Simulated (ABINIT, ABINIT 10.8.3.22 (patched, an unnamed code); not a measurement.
## Converging GW for AlN (F-43m) in ABINIT

What does each rung of G0W0 on AlN (F-43m) cost, and what does it buy?

Main program and level: ABINIT 10.8.3.22 (patched build); PBE and many-body steps on it, plane waves.

### 1. The starting structure

It takes space group F-43m (No. 216, cubic). Conventional cell: a = 4.368 Å, b = 4.368 Å, c = 4.368 Å, α = 90.00°, β = 90.00°, γ = 90.00°. Nearest to Al lie 4 N at 1.89 Å. N has 4 Al at 1.89 Å nearest. Farther neighbours and most contacts between anions are not listed.

As a file:

```cif
data_structure
_symmetry_space_group_name_H-M 'F-43m'
_symmetry_Int_Tables_number 216
_cell_length_a 4.3680
_cell_length_b 4.3680
_cell_length_c 4.3680
_cell_angle_alpha 90.000
_cell_angle_beta 90.000
_cell_angle_gamma 90.000
_cell_volume 83.34
loop_
_atom_site_label
_atom_site_type_symbol
_atom_site_symmetry_multiplicity
_atom_site_Wyckoff_symbol
_atom_site_fract_x
_atom_site_fract_y
_atom_site_fract_z
_atom_site_occupancy
Al1 Al 4 a 0.00000 0.00000 0.00000 1
N1 N 4 c 0.25000 0.25000 0.25000 1
```

The cell and positions are those that the Materials Project relaxed with its own functionals (PBE, PBE+U or r2SCAN), kept fixed. This is not the form that AlN usually takes at ambient conditions.

### 2. Empty states on the mesh, 6×6×6 mesh, 72 bands

This step: ABINIT 10.8.3.22 (patched build); DFT, PBE, plane waves, norm-conserving pseudopotentials.

The sums over transitions need many empty states on a uniform mesh; this step solves for them.

run.abi

```
acell 3*1.0 Angstrom
rprim 
  -0.000000000000 2.183993559600 2.183993559600
  2.183993559600 -0.000000000000 2.183993559600
  2.183993559600 2.183993559600 -0.000000000000
ntypat 2
znucl 13 7
natom 2
typat 1 2
xred 
  0.000000000000 0.000000000000 0.000000000000
  0.750000000000 0.750000000000 0.750000000000
pp_dirpath "pseudos"
pseudos "Al.upf, N.upf"
ecut 36
ngkpt 6 6 6
nshiftk 1
shiftk 0 0 0
kptopt 1
chksymbreak 0
iscf -2
irdden 1
istwfk *1
nband 72
nbdbuf 6
tolwfr 1e-09
nstep 60
prtvol 0
indata_prefix "in"
outdata_prefix "out"
tmpdata_prefix "tmp"
```

Run with:

```console
$ abinit run.abi > log
```

Numbers of over 12 decimals in the logs are rounded to 6 here.

The program printed:

```text
.Version 10.8.3.22 of ABINIT. v10.8.2 released Aug 2026.

 Symmetries : space group F-4 3 m (#216); Bravais cF (face-center cubic)
[... echo of the input left out ...]
== DATASET  1 ==================================================================
-   mpi_nproc: 1, omp_nthreads: -1 (-1 if OMP is not activated)

--- !DatasetInfo
iteration_state: {dtset: 1, }
dimensions: {natom: 2, nkpt: 16, mband: 72, nsppol: 1, nspinor: 1, nspden: 1, mpw: 1464, }
cutoff_energies: {ecut:  36.0, pawecutdg:  -1.0, }
[...]
3.32521    3.32521    4.00716    4.00716    4.00716    4.01306    4.14161    4.14161
   4.40198    4.40198    4.40198    4.50451    4.67969    4.68073    4.69915    4.69915
 prteigrs : prtvol=0 or 1, do not print more k-points.

== END DATASET(S) ==============================================================
================================================================================

 -outvars: echo values of variables after computation  --------
            nband          72
             nkpt          16
          spgroup         216
 [... the other variables as echoed above ...]

 Calculation completed.
```

The job ended after 30 s (1 MPI rank of Arm Neoverse V1, shared host; peak memory 0.08 GiB).

Numbers from this step:

* gap: 3.325 eV
* k of the valence top: 0, 0, 0
* k of the conduction bottom: 0.5, 0.5, 0
* least direct gap: 4.192 eV
* k points computed: 16
* lowest point of the top converged band, above the valence top: 106.1802 eV

On this mesh the gap is 3.325 eV.

The density comes from a self-consistent run that is not shown.

### 3. Screening, 6×6×6 mesh, 12 bands, screening to 76.2 eV

The RPA dielectric matrix is built and inverted for each q.

This step: RPA screening on PBE, plane waves, norm-conserving pseudopotentials.

run.abi, as its differences from that of step 2:

```diff
@@ -20,10 +20,11 @@
 chksymbreak 0
-iscf -2
-irdden 1
 istwfk *1
-nband 72
-nbdbuf 6
-tolwfr 1e-09
-nstep 60
-prtvol 0
+occopt 1
+irdwfk 1
+optdriver 3
+nband 12
+ecuteps 2.8
+inclvkb 2
+awtr 1
+symchi 1
 indata_prefix "in"
```

Run with:

```console
$ abinit run.abi > log
```

The program printed:

```text
.Version 10.8.3.22 of ABINIT. v10.8.2 released Aug 2026.

 Symmetries : space group F-4 3 m (#216); Bravais cF (face-center cubic)
[... echo of the input left out ...]
== DATASET  1 ==================================================================
-   mpi_nproc: 1, omp_nthreads: -1 (-1 if OMP is not activated)

--- !DatasetInfo
iteration_state: {dtset: 1, }
dimensions: {natom: 2, nkpt: 16, mband: 12, nsppol: 1, nspinor: 1, nspden: 1, mpw: 1464, }
cutoff_energies: {ecut:  36.0, pawecutdg:  -1.0, }
electrons: {nelect:   8.00000000E+00, charge:   0.00000000E+00, occopt:   1.00000000E+00, tsmear:   1.00000000E-02, }

 SCREENING: Calculation of the susceptibility and dielectric matrices

 Based on a program developped by R.W. Godby, V. Olevano, G. Onida, and L. Reining.
 Incorporated in ABINIT by V. Olevano, G.-M. Rignanese, and M. Torrent.
.Using double precision arithmetic ; gwpc =  8

[... cell and pseudopotentials left out ...]
--------------------------------------------------------------------------------

 ==== K-mesh for the wavefunctions ====
 Number of points in the irreducible wedge :    16
[... list of points left out ...]
 Together with 24 symmetry operations and time-reversal symmetry
 yields   216 points in the full Brillouin Zone.

 ==== Q-mesh for the screening function ====
 Number of points in the irreducible wedge :    16
[... list of points left out ...]
 Together with 24 symmetry operations and time-reversal symmetry
 yields   216 points in the full Brillouin Zone.

 setmesh: FFT mesh size selected  =    20x   20x   20
          total number of points  =         8000

 vcoul_init : cutoff-mode = AUXILIARY_FUNCTION
 q-points for optical limit:   1
     1)      0.000010    0.000020    0.000030

- screening: taking advantage of time-reversal symmetry
- Maximum band index for partially occupied states nbvw = 4
- Remaining bands to be divided among processors   nbcw = 8
- Number of bands treated by each node ~8

 Number of electrons calculated from density =    8.0000; Expected =    8.0000
 average of density, n =  0.056900
 r_s =    1.6129
 omega_plasma =   23.0097 [eV]

 calculating chi0 at frequencies [eV] :
  1    0.000000E+00    0.000000E+00
  2    0.000000E+00    2.300966E+01

--------------------------------------------------------------------------------
  q-point number  1        q = ( 0.000000, 0.000000, 0.000000) [r.l.u.]
--------------------------------------------------------------------------------
[... chi0 elements left out ...]
 For q-point:  0.000010 0.000020 0.000030
  dielectric constant =   4.4296
  dielectric constant without local fields =   4.7351

  Average fulfillment of the sum rule on Im[epsilon] for q-point    1 :     19.59  [%]
[... wings left out ...]
  q-point number  2        q = ( 0.166667, 0.000000, 0.000000) [r.l.u.]
--------------------------------------------------------------------------------
[... chi0 elements left out ...]
  Average fulfillment of the sum rule on Im[epsilon] for q-point    2 :     64.81  [%]

 [... 14 further q-points ...]
```

It took 5.8 s on 1 MPI rank; peak memory 0.1 GiB.

This step gave:

| Quantity | Value |
| --- | --- |
| ε∞ with local fields, on this mesh, along the program's q direction | 4.430 |
| the same without local fields | 4.735 |
| plasma frequency | 23.01 eV |
| plane waves in the screening matrix | 27 |

Local fields lower ε∞ by 6 %.

### 4. 12 bands, 76.2 eV

The self-energy is evaluated for the states that the input lists, and the levels follow from it, in one-shot runs by the linearised quasiparticle equation.

This step: G0W0 on PBE, plane waves, norm-conserving pseudopotentials.

run.abi, as its differences from that of step 3:

```diff
@@ -23,8 +23,17 @@
 irdwfk 1
-optdriver 3
+optdriver 4
 nband 12
+gwcalctyp 0
+ecutsigx 36
+symsigma 1
+nkptgw 2
+kptgw 
+  0.0000000000 0.0000000000 0.0000000000
+  0.5000000000 0.5000000000 0.0000000000
+bdgw 
+  2 8
+  3 6
 ecuteps 2.8
-inclvkb 2
-awtr 1
-symchi 1
+irdscr 1
+ppmodel 1
 indata_prefix "in"
```

Run with:

```console
$ abinit run.abi > log
```

The program printed:

```text
.Version 10.8.3.22 of ABINIT. v10.8.2 released Aug 2026.

 Symmetries : space group F-4 3 m (#216); Bravais cF (face-center cubic)
[... echo of the input left out ...]
== DATASET  1 ==================================================================
-   mpi_nproc: 1, omp_nthreads: -1 (-1 if OMP is not activated)

--- !DatasetInfo
iteration_state: {dtset: 1, }
dimensions: {natom: 2, nkpt: 16, mband: 12, nsppol: 1, nspinor: 1, nspden: 1, mpw: 1464, }
cutoff_energies: {ecut:  36.0, pawecutdg:  -1.0, }
electrons: {nelect:   8.00000000E+00, charge:   0.00000000E+00, occopt:   1.00000000E+00, tsmear:   1.00000000E-02, }

 SIGMA: Calculation of the GW corrections

 Based on a program developped by R.W. Godby, V. Olevano, G. Onida, and L. Reining.
 Incorporated in ABINIT by V. Olevano, G.-M. Rignanese, and M. Torrent.
.Using double precision arithmetic ; gwpc =  8

[... cell and pseudopotentials left out ...]
--------------------------------------------------------------------------------

 ==== K-mesh for the wavefunctions ====
 Number of points in the irreducible wedge :    16
[... list of points left out ...]
 Together with 24 symmetry operations and time-reversal symmetry
 yields   216 points in the full Brillouin Zone.

 ==== Q-mesh for screening function ====
 Number of points in the irreducible wedge :    16
[... list of points left out ...]
 Together with 24 symmetry operations and time-reversal symmetry
 yields   216 points in the full Brillouin Zone.

 vcoul_init : cutoff-mode = AUXILIARY_FUNCTION
 q-points for optical limit:   1
     1)      0.000010    0.000020    0.000030
 setmesh: FFT mesh size selected  =    32x   32x   32
          total number of points  =        32768

 Number of electrons calculated from density =    8.0000; Expected =    8.0000
 average of density, n =  0.056900
 r_s =    1.6129
 omega_plasma =   23.0097 [eV]

 === KS Band Gaps ===
  >>>> For spin  1
   Minimum direct gap =   4.1921 [eV], located at k-point      :   0.0000  0.0000  0.0000
   Fundamental gap    =   3.3248 [eV], Top of valence bands at :   0.0000  0.0000  0.0000
                                       Bottom of conduction at :   0.5000  0.5000  0.0000
 SIGMA fundamental parameters:
 PLASMON POLE MODEL  1
 number of plane-waves for SigmaX                 1459
 number of plane-waves for SigmaC and W             27
 number of plane-waves for wavefunctions          1459
 number of bands                                    12
 number of independent spin polarizations            1
 number of spinorial components                      1
 number of k-points in IBZ                          16
 number of q-points in IBZ                          16
 number of symmetry operations                      24
 number of k-points in BZ                          216
 number of q-points in BZ                          216
 number of frequencies for dSigma/dE                 9
 frequency step for dSigma/dE [eV]                0.25
 number of omega for Sigma on real axis              0
 max omega for Sigma on real axis  [eV]           0.00
 zcut for avoiding poles [eV]                     0.10

 EPSILON^-1 parameters (SCR file):
 dimension of the eps^-1 matrix on file             27
 dimension of the eps^-1 matrix used                27
 number of plane-waves for wavefunctions          1459
 number of bands                                    12
 number of q-points in IBZ                          16
 number of frequencies                               2
 number of real frequencies                          1
 number of imag frequencies                          1

 matrix elements of self-energy operator (all in [eV])

 Perturbative Calculation

--- !SelfEnergy_ee
iteration_state: {dtset: 1, }
kpoint     : [   0.000,    0.000,    0.000, ]
spin       : 1
KS_gap     :    4.192
QP_gap     :    5.322
Delta_QP_KS:    1.130
data: !SigmaeeData |
     Band     E0 <VxcDFT>   SigX SigC(E0)      Z dSigC/dE  Sig(E)    E-E0       E
        2   5.159 -16.959 -20.996   4.097   0.797  -0.255 -16.911   0.048   5.207
        3   5.159 -16.959 -20.996   4.097   0.797  -0.255 -16.911   0.048   5.207
        4   5.159 -16.959 -20.996   4.097   0.797  -0.255 -16.911   0.048   5.207
        5   9.351 -12.531  -8.056  -3.054   0.829  -0.207 -11.353   1.178  10.529
        6  17.748  -9.892  -4.092  -3.753   0.832  -0.203  -8.189   1.702  19.450
        7  17.748  -9.892  -4.092  -3.753   0.832  -0.203  -8.189   1.702  19.450
        8  17.748  -9.892  -4.092  -3.753   0.832  -0.203  -8.189   1.702  19.450

--- !SelfEnergy_ee
iteration_state: {dtset: 1, }
kpoint     : [   0.500,    0.500,    0.000, ]
spin       : 1
KS_gap     :    5.100
QP_gap     :    6.477
Delta_QP_KS:    1.377
data: !SigmaeeData |
     Band     E0 <VxcDFT>   SigX SigC(E0)      Z dSigC/dE  Sig(E)    E-E0       E
        3   3.383 -15.432 -20.146   4.223   0.789  -0.267 -15.820  -0.388   2.995
        4   3.383 -15.432 -20.146   4.223   0.789  -0.267 -15.820  -0.388   2.995
        5   8.483  -9.206  -5.016  -3.015   0.842  -0.188  -8.217   0.988   9.472
        6  13.810  -9.461  -4.383  -3.289   0.848  -0.179  -7.943   1.518  15.328

== END DATASET(S) ==============================================================
================================================================================

 -outvars: echo values of variables after computation  --------
           etotal      0.0000000000E+00
            nband          12
             nkpt          16
          spgroup         216
 [... the other variables as echoed above ...]

 Calculation completed.
```

The job ended after 2.5 s (1 MPI rank; peak memory 0.13 GiB).

Numbers from this step:

| Property | Result |
| --- | --- |
| G0W0 gap on the points computed | 4.265 eV |
| starting gap on the mesh | 3.325 eV |
| k of the valence top | 0, 0, 0 |
| k of the conduction bottom | 0.5, 0.5, 0 |
| Z at the valence top | 0.797 |
| Z at the conduction bottom | 0.842 |
| least direct G0W0 gap on the computed points | 5.322 eV |

The gap on the mesh goes from 3.32 eV to 4.26 eV, a correction of +0.94 eV.

### 5. Screening, 6×6×6 mesh, 29 bands, screening to 141.5 eV

This step: RPA screening on PBE, plane waves, norm-conserving pseudopotentials.

run.abi, as its differences from that of step 4:

```diff
@@ -23,17 +23,8 @@
 irdwfk 1
-optdriver 4
-nband 12
-gwcalctyp 0
-ecutsigx 36
-symsigma 1
-nkptgw 2
-kptgw 
-  0.0000000000 0.0000000000 0.0000000000
-  0.5000000000 0.5000000000 0.0000000000
-bdgw 
-  2 8
-  3 6
-ecuteps 2.8
-irdscr 1
-ppmodel 1
+optdriver 3
+nband 29
+ecuteps 5.2
+inclvkb 2
+awtr 1
+symchi 1
 indata_prefix "in"
```

Run with:

```console
$ abinit run.abi > log
```

The program printed:

```text
.Version 10.8.3.22 of ABINIT. v10.8.2 released Aug 2026.

 Symmetries : space group F-4 3 m (#216); Bravais cF (face-center cubic)
[... echo of the input left out ...]
== DATASET  1 ==================================================================
-   mpi_nproc: 1, omp_nthreads: -1 (-1 if OMP is not activated)

--- !DatasetInfo
iteration_state: {dtset: 1, }
dimensions: {natom: 2, nkpt: 16, mband: 29, nsppol: 1, nspinor: 1, nspden: 1, mpw: 1464, }
cutoff_energies: {ecut:  36.0, pawecutdg:  -1.0, }
electrons: {nelect:   8.00000000E+00, charge:   0.00000000E+00, occopt:   1.00000000E+00, tsmear:   1.00000000E-02, }

 SCREENING: Calculation of the susceptibility and dielectric matrices

 Based on a program developped by R.W. Godby, V. Olevano, G. Onida, and L. Reining.
 Incorporated in ABINIT by V. Olevano, G.-M. Rignanese, and M. Torrent.
.Using double precision arithmetic ; gwpc =  8

[... cell and pseudopotentials left out ...]
--------------------------------------------------------------------------------

 ==== K-mesh for the wavefunctions ====
 Number of points in the irreducible wedge :    16
[... list of points left out ...]
 Together with 24 symmetry operations and time-reversal symmetry
 yields   216 points in the full Brillouin Zone.

 ==== Q-mesh for the screening function ====
 Number of points in the irreducible wedge :    16
[... list of points left out ...]
 Together with 24 symmetry operations and time-reversal symmetry
 yields   216 points in the full Brillouin Zone.

 setmesh: FFT mesh size selected  =    24x   24x   24
          total number of points  =        13824

 vcoul_init : cutoff-mode = AUXILIARY_FUNCTION
 q-points for optical limit:   1
     1)      0.000010    0.000020    0.000030

- screening: taking advantage of time-reversal symmetry
- Maximum band index for partially occupied states nbvw = 4
- Remaining bands to be divided among processors   nbcw = 25
- Number of bands treated by each node ~25

 Number of electrons calculated from density =    8.0000; Expected =    8.0000
 average of density, n =  0.056900
 r_s =    1.6129
 omega_plasma =   23.0097 [eV]

 calculating chi0 at frequencies [eV] :
  1    0.000000E+00    0.000000E+00
  2    0.000000E+00    2.300966E+01

--------------------------------------------------------------------------------
  q-point number  1        q = ( 0.000000, 0.000000, 0.000000) [r.l.u.]
--------------------------------------------------------------------------------
[... chi0 elements left out ...]
 For q-point:  0.000010 0.000020 0.000030
  dielectric constant =   4.3687
  dielectric constant without local fields =   4.7931

  Average fulfillment of the sum rule on Im[epsilon] for q-point    1 :     55.30  [%]
[... wings left out ...]
  q-point number  2        q = ( 0.166667, 0.000000, 0.000000) [r.l.u.]
--------------------------------------------------------------------------------
[... chi0 elements left out ...]
  Average fulfillment of the sum rule on Im[epsilon] for q-point    2 :     82.16  [%]

 [... 14 further q-points ...]
```

Run time: 25 s. Hardware: 1 MPI rank; peak memory 0.17 GiB.

This step gave:

```yaml
eps_infinity_with_local_fields_on_this_mesh_along_the_program_s_q_direction: 4.369
the_same_without_local_fields: 4.793
plasma_frequency: 23.01 eV
plane_waves_in_the_screening_matrix: 65
```

[end of part 1 of 2]

[Paths, hosts, dates, memory and timing lines, banners, echoed tables and standing remarks are left out of the program output.]

[Logs are printed without paths, hosts, clocks, repeated set-up lines and the standing remarks that a program may print on its own settings, such as how far it seeks lower states.]

[Runs of the session that timed out or met a known fault of the program may be left out.]

[Hosts, paths, dates, database ids (printed as entryN), source tags and the programs' standing remarks are cut or masked in the printed files.]

[G0W0 gaps are taken among the corrected bands and points alone; a level outside them can change the order at an edge.]

[Where the unnamed code stands beside ABINIT at settings called matched, ABINIT's density can come from a denser mesh and the files from another edition; pairs whose starting gaps differed by over 0.03 eV were left out, so agreement reads better than it is.]
